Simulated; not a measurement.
# The substitutional impurity Sb_C in SiC (F-43m) at charge −1, part 2 of 2

Aim: the structure, spin and electronic states of Sb_C in SiC (F-43m) with charge −1. The model is a cell of 54 host atoms with 1 C taken out and 1 Sb put in.

Plane-wave PAW DFT, r2SCAN; relaxation and single points of a defect supercell at fixed charge in a uniform background.

So far: The starting structure; Relaxation, r2SCAN.

## (3) Single point on the relaxed structure

Level of this step: plane-wave PAW DFT, r2SCAN; single point of a charged defect supercell on the structure relaxed with r2SCAN.

This run also reports how far each state near the gap is spread, and the spin density at the nuclei.

Input file qm1_M2.point/input.yaml:

```yaml
crystal:
  checkpoint: "../qm1_M2.relax.run"
  host: checkpoint
total_charge: -1
basis:
  ecutwfc: 500
  xc_grid: 2
hamiltonian:
  xc: r2scan
kpoints:
  mp_grid: { grid: [2, 2, 2], shift: [0.5, 0.5, 0.5] }
magnetization:
  spin_polarized: true
  initial_magnetization: 2
  spin_locking: { lock_magnetization: hard }
scf:
  occupations: { method: fixed }
  max_iter: 80
output:
  forces: true
  eigenvalues: true
  charged_corrections:
    epsilon: 7.01
    static_epsilon: 10.34
    defect_position: [0.416667, 0.416667, 0.416667]
  eigenstates: { localisation: true }
  populations: true
  efg: {}
checkpoint:
  read: "../qm1_M2.relax.run"
  write: "../qm1_M2.point.run"
  compress: false
  write_wavefunctions: false
  write_every: 100000
```

Launch:

```
> dft run input.yaml --threads 4 --pin off --max-ram 7536MiB --backend cpu --events-out ev --progress --plain --runs-dir out
```

Numbers of over 12 decimals in the logs are rounded to 6 here.

What it wrote:

```text
[...]
crystal.checkpoint: the structure is that of <dir>, a `relax` run, at its step 7: its result, under r2scan at a charge of -1 e; 54 atoms read, 0 with a starting moment; crystal.structure_sha256 for this input is
Sb: output.efg is read without spin–orbit coupling, which moves field gradients at and beside such atoms by some per cent and up to a factor of two; PAW files take it under magnetization.noncollinear and magnetization.spin_orbit
[...]
Crystal: 54 atoms, lattice volume = 558.130 Å³
Basis set: ecut = 500 eV, 14163 PW (Γ), exchange–correlation on 144×144×144 points (8 copies of the dense FFT grid, shifted against one another)
Bands: 169, of which v1, the nominal top of the filled ones, is band 114 counted from 1 (113 counted from 0)
Symmetry: 1 space group operations
[...]
k-points: 4 of 8 (time reversal used)
[...]
Stability of the state it starts from, as read at its close in the collinear treatment: not read, because the mixer in use, unlike msr1, does not test its closes by its own steps (another_mixer); its run was given moments
Starting moments: Σ|m| = 2 μB on 54 of 54 sites; this step starts from the density that it was given
[...]
SCF iter   1: F=—  HF=-30292.184857 eV  |F-HF|=—  |Δ(HF+E_count)|=         —  Δρ=3.34e-7 (↑3.34e-7 ↓3.31e-7)  dr2=2.10e-9  dr2_τ=5.70e-12  dr2_m=2.24e-12  M=2.000 μB ∫|m|=2.065 μB  β_m=1.20  ethr=2.93e-12  ⟨swp⟩=3.4  Hψ=3178  notcnv=0
[...]
SCF iter   2: F=-30292.184857 eV  HF=-30292.184857 eV  |F-HF|=5.75e-10  |Δ(HF+E_count)|=  5.02e-10  Δρ=2.61e-7 (↑2.61e-7 ↓2.54e-7)  dr2=1.28e-9  dr2_τ=3.21e-12  dr2_m=4.51e-13  M=2.000 μB ∫|m|=2.065 μB  ethr=1.00e-12  ⟨swp⟩=1.5  Hψ=1715  notcnv=0
SCF 1 converged in 2 iterations: F = -30292.184857 eV  dr2 = 1.28e-9
[...]
this state was not tested for a lower state beside it, because the mixer in use, unlike msr1, does not test its closes by its own steps (another_mixer; see scf.mixing.algorithm and scf.lower_state_search)
SCF converged after 2 iterations
Magnetization: 2.0000 μB (115.0000 up, 113.0000 down)
Absolute magnetization: 2.0670 μB (∫|ρ↑−ρ↓|, with the PAW one-centre terms)
[...]
Per-site moments (μB) at R_I (Å): [(0.00582799, 0.776980), (0.00641677, 0.776980), (0.0098387, 0.758857), [... 51 left out ...]
Free energy (F): -30292.184857 eV
[...]
Internal energy: -30292.184857 eV  (E = F + TS)
E sigma→0 (E₀):  -30292.184857 eV
Fermi energy:    12.306861 (↑ 12.644912, ↓ 10.577790) eV
[...]
--- Forces (eV/Å), atoms counted from 1 ---
  atom   1  Si     0.00023671    -0.00077085    -0.00260985
  atom   2  C      0.00527533    -0.00253566     0.00098311
  [... 9 atoms left out ...]
  atom  12  C      0.00034017    -0.00104008    -0.00217693
  [... 3 atoms left out ...]
  atom  16  C      0.00254757    -0.00310937     0.00225630
  [... 7 atoms left out ...]
  atom  24  C     -0.00267297    -0.00028639    -0.00067365
  [... 2 atoms left out ...]
  atom  27  Si    -0.01290990    -0.00934758    -0.00707056
  atom  28  Sb     0.00162757     0.00431189     0.01068941
  atom  29  Si     0.00909287     0.00991804    -0.00411635
  [... 2 atoms left out ...]
  atom  32  C      0.00148597     0.00466767    -0.00457305
  atom  33  Si    -0.00083421    -0.00051877     0.00919833
  [... 10 atoms left out ...]
  atom  44  C      0.00260771     0.00855912    -0.00328981
  atom  45  Si     0.00138517    -0.00362256     0.00127535
  [... 9 atoms left out ...]
  max |Σ_I F_I| component: 3.76e-3 eV/Å
--- PAW observables at the nuclei: V_zz in 10²¹ V/m², potentials from the cell's mean, atoms counted from 1 ---
  [... 22 lines on atoms farther from the defect left out ...]
  atom  12  C  V_zz =    -1.108689   η = 0.6151   by run symmetry: allowed
            electrostatic potential = -419.328679 V   contact ρ = 864.767405 e/Å³   contact ρ_s (e/Å³): all electrons +0.223031, valence +0.209491
  [... 6 lines on atoms farther from the defect left out ...]
  atom  16  C  V_zz =    -1.109457   η = 0.6178   by run symmetry: allowed
[...]
atom  24  C  V_zz =    -1.119260   η = 0.6145   by run symmetry: allowed
[...]
atom  27  Si V_zz =    +0.760988   η = 0.2181   by run symmetry: allowed
[...]
atom  28  Sb V_zz =    -4.834334   η = 0.4500   by run symmetry: allowed
[...]
atom  29  Si V_zz =    +1.019208   η = 0.3868   by run symmetry: allowed
[...]
atom  32  C  V_zz =    -1.119980   η = 0.6176   by run symmetry: allowed
[...]
atom  33  Si V_zz =    +1.022778   η = 0.3922   by run symmetry: allowed
[...]
atom  44  C  V_zz =    -1.162747   η = 0.6426   by run symmetry: allowed
[...]
atom  45  Si V_zz =    +1.034344   η = 0.4070   by run symmetry: allowed
[...]
--- Charged-cell corrections in eV (Makov–Payne, q = -1.000 e, ε = 7.010 of the electrons, 10.340 with the ions) ---
[...]
E_corr1          = +0.360301  (monopole, q²α_M/2εL)
  F Makov-Payne    = n/a  (the rows are of the electrons' constant alone; dft place-levels tells what screens the charge)
[...]
--- Band table (eV; the first three rows and the last of 8) ---
[...]
[... further k-points left out ...]
--- Löwdin populations: 54 sites ---
  site symbol       q [e]    m [muB]
     0     Si      2.9182     0.0295
     1      C      5.0373     0.0148
  [... 9 atoms left out ...]
    11      C      5.0441     0.0139
  [... 3 atoms left out ...]
    15      C      5.0441     0.0140
  [... 7 atoms left out ...]
    23      C      5.0413     0.0071
  [... 2 atoms left out ...]
    26     Si      3.1889     0.1540
    27     Sb     14.7143     0.0727
    28     Si      3.1717     0.0424
  [... 2 atoms left out ...]
    31      C      5.0412     0.0072
    32     Si      3.1719     0.0427
  [... 10 atoms left out ...]
    43      C      5.0463     0.0196
    44     Si      3.1788     0.0795
  [... 9 atoms left out ...]
  spilling = 0.011380 (of n_electrons = 228.000000)
```

It took 54 s on 4 threads of Arm Neoverse V1, shared host; peak memory 2.8 GiB; 3.5 min of CPU time.

States next to the filling edge at the first k-point, on the run's own zero (eigenstates.tsv). The participation number counts the atoms that a state is spread over, of 54; bands count from 0.

| spin | band | energy (eV) | occupation | participation | largest share on | share |
| --- | --- | --- | --- | --- | --- | --- |
| down | 107 | 9.093 | 1.00 | 35.7 | C10 | 0.06 |
| down | 108 | 9.459 | 1.00 | 31.1 | C6 | 0.05 |
| down | 109 | 9.466 | 1.00 | 31.1 | C36 | 0.05 |
| down | 110 | 10.139 | 1.00 | 10.6 | Sb28 | 0.22 |
| down | 111 | 10.528 | 1.00 | 11.6 | Sb28 | 0.20 |
| down | 112 | 10.578 | 1.00 | 11.2 | Sb28 | 0.20 |
| down | 113 | 12.366 | 0.00 | 42.5 | Si27 | 0.07 |
| down | 114 | 12.619 | 0.00 | 45.8 | Si45 | 0.05 |
| down | 115 | 12.637 | 0.00 | 46.1 | Si19 | 0.05 |
| down | 116 | 13.309 | 0.00 | 46.3 | Si27 | 0.04 |
| down | 117 | 13.435 | 0.00 | 46.4 | Si45 | 0.04 |
| up | 109 | 9.435 | 1.00 | 30.9 | C36 | 0.05 |
| up | 110 | 10.037 | 1.00 | 11.4 | Sb28 | 0.20 |
| up | 111 | 10.492 | 1.00 | 11.8 | Sb28 | 0.20 |
| up | 112 | 10.524 | 1.00 | 11.6 | Sb28 | 0.19 |
| up | 113 | 11.667 | 1.00 | 27.4 | Si27 | 0.12 |
| up | 114 | 12.291 | 1.00 | 36.9 | Si45 | 0.08 |
| up | 115 | 12.465 | 0.00 | 44.1 | Si19 | 0.05 |
| up | 116 | 12.909 | 0.00 | 44.3 | Si27 | 0.05 |
| up | 117 | 13.248 | 0.00 | 46.9 | Si37 | 0.04 |
| up | 118 | 13.323 | 0.00 | 46.2 | Si33 | 0.04 |
| up | 119 | 13.388 | 0.00 | 43.6 | Si29 | 0.04 |

Under r2SCAN at the first k-point of a 2×2×2 shifted mesh, the highest filled state is spin up, spread over 37 of 54 atoms, and the lowest empty one, 0.08 eV above it, is spin down, spread over 43 of 54 atoms.

Löwdin populations of the atoms near the centre, and their excess over far atoms of the same element, which can also hold differences between inequivalent host sites (the log counts sites from 0):

| atom | distance from the centre (Å) | electrons | excess |
| --- | --- | --- | --- |
| Sb28 | 0.07 | 14.714 | - |
| Si33 | 2.25 | 3.172 | 0.257 |
| Si29 | 2.26 | 3.172 | 0.257 |
| Si45 | 2.30 | 3.179 | 0.264 |
| Si27 | 2.39 | 3.189 | 0.274 |
| C32 | 3.14 | 5.041 | 0.006 |
| C24 | 3.14 | 5.041 | 0.006 |
| C44 | 3.14 | 5.046 | 0.011 |

The atoms' spheres hold 0.48 of the 2 μB, none over 0.04 μB.

Contact couplings A = (2/3) μ0 ge μB gN μN ρs / (2S h), for each element's most abundant magnetic isotope:

| atom | isotope | distance from the centre (Å) | contact spin density (e/Å³) | A (MHz) |
| --- | --- | --- | --- | --- |
| Sb28 | 121Sb | 0.07 | 4.52 | 360.6 |
| C22 | 13C | 3.15 | 0.438 | 36.4 |
| C26 | 13C | 3.15 | 0.437 | 36.4 |
| C10 | 13C | 3.15 | 0.430 | 35.8 |
| Si27 | 29Si | 2.39 | 0.416 | -27.4 |
| C46 | 13C | 3.15 | 0.288 | 24.0 |
| C40 | 13C | 3.15 | 0.272 | 22.7 |
| C44 | 13C | 3.14 | 0.271 | 22.6 |
| C20 | 13C | 5.33 | 0.267 | 22.2 |
| C8 | 13C | 5.33 | 0.254 | 21.2 |

From the caveats of place-levels on the r2SCAN run of this state at a 2×2×2 shifted mesh, each cut to its opening words:

- charge −1 (2 μB): it parts from the run at its places by a charge that spreads by about 2.1 Å along one vector (1.3 Å or more is wide), by its potential at epsilon 7.01, taken [...]
- charge −1 (2 μB): its alignment with the host at atomic sites is doubtful: the mean over the far sites moves by +0.1618 eV from their farther parts to their nearer, more than [...]
- charge −1 (2 μB): its moments are held at its close (magnetization.spin_locking), by a field of 0.338 eV a Bohr magneton, and its energy and levels are of the state that this [...]
- charge −1 (2 μB): filled levels lie above empty ones at the fixed electron count
- charge −1 (2 μB): flagged: stability check not made

## (4) Summary of results

| Property | Result |
| --- | --- |
| charge | −1 |
| total moment | 2.00 μB, locked in the input |
| energy over the lowest state of this charge, uncorrected | 0.70 eV |
| energy gained in the first finished relaxation of this state as set up | 15.97 eV, from the randomly displaced start |
| largest displacement from the ideal sites | 0.50 Å |
| neighbours of Sb28 | Si 2.29, Si 2.29, Si 2.30, Si 2.32, C 3.08, C 3.09, C 3.11, C 3.12, C 3.12, C 3.14, C 3.14 Å |
| move of Sb28 off its site | 0.07 Å |
| highest filled state at the first k-point | spin up, spread over 37 of 54 atoms |
| lowest empty state at the first k-point | 0.08 eV above it, spin down, spread over 43 of 54 atoms |

**Reading.** At charge −1 the cell relaxes by 15.97 eV from its start (a figure that depends in part on that start) in its first finished relaxation; after the last one (r2SCAN) atoms stand up to 0.50 Å from the ideal sites; at the first k-point the highest filled state is spread over 37 of 54 atoms and the lowest empty one lies 0.08 eV above it. place-levels (r2SCAN) holds charge −1 at 0 μB (lowest) and 2 μB (0.70 eV over the lowest), and puts (0/−1) at 1.78 eV (with band filling) (no change of the lowest state) above the valence top, with a gap of 1.71 eV. Another run of this charge, with another spin or start, lies 0.70 eV lower under r2SCAN at a 2×2×2 shifted mesh, so this is not the ground state. The energy fell by 15.974 eV from the randomly displaced start; against the sites as typed, Si27 ends farthest off, by 0.50 Å, once the mean shift is taken out. Under r2SCAN the spin or a carrier reads as spread out; as far as it is, those hyperfine couplings shrink as the cell grows and aren't those of a centre alone. Limits: r2SCAN makes the gap too small and tends to spread out bound carriers; spin–orbit coupling, which can matter with heavy atoms, is left out.

[Logs are printed without paths, hosts, clocks, repeated set-up lines and the standing remarks that a program may print on its own settings, such as how far it seeks lower states.]

[Hosts, paths, dates, database ids (printed as entryN), source tags and the programs' standing remarks are cut or masked in the printed files.]

[A defect's name tells the site on which it was built; relaxed atoms can leave that site.]

[For some hosts the program warned that the k-mesh of the response run may be too coarse for force constants and the static dielectric constant; such warnings are not shown here.]
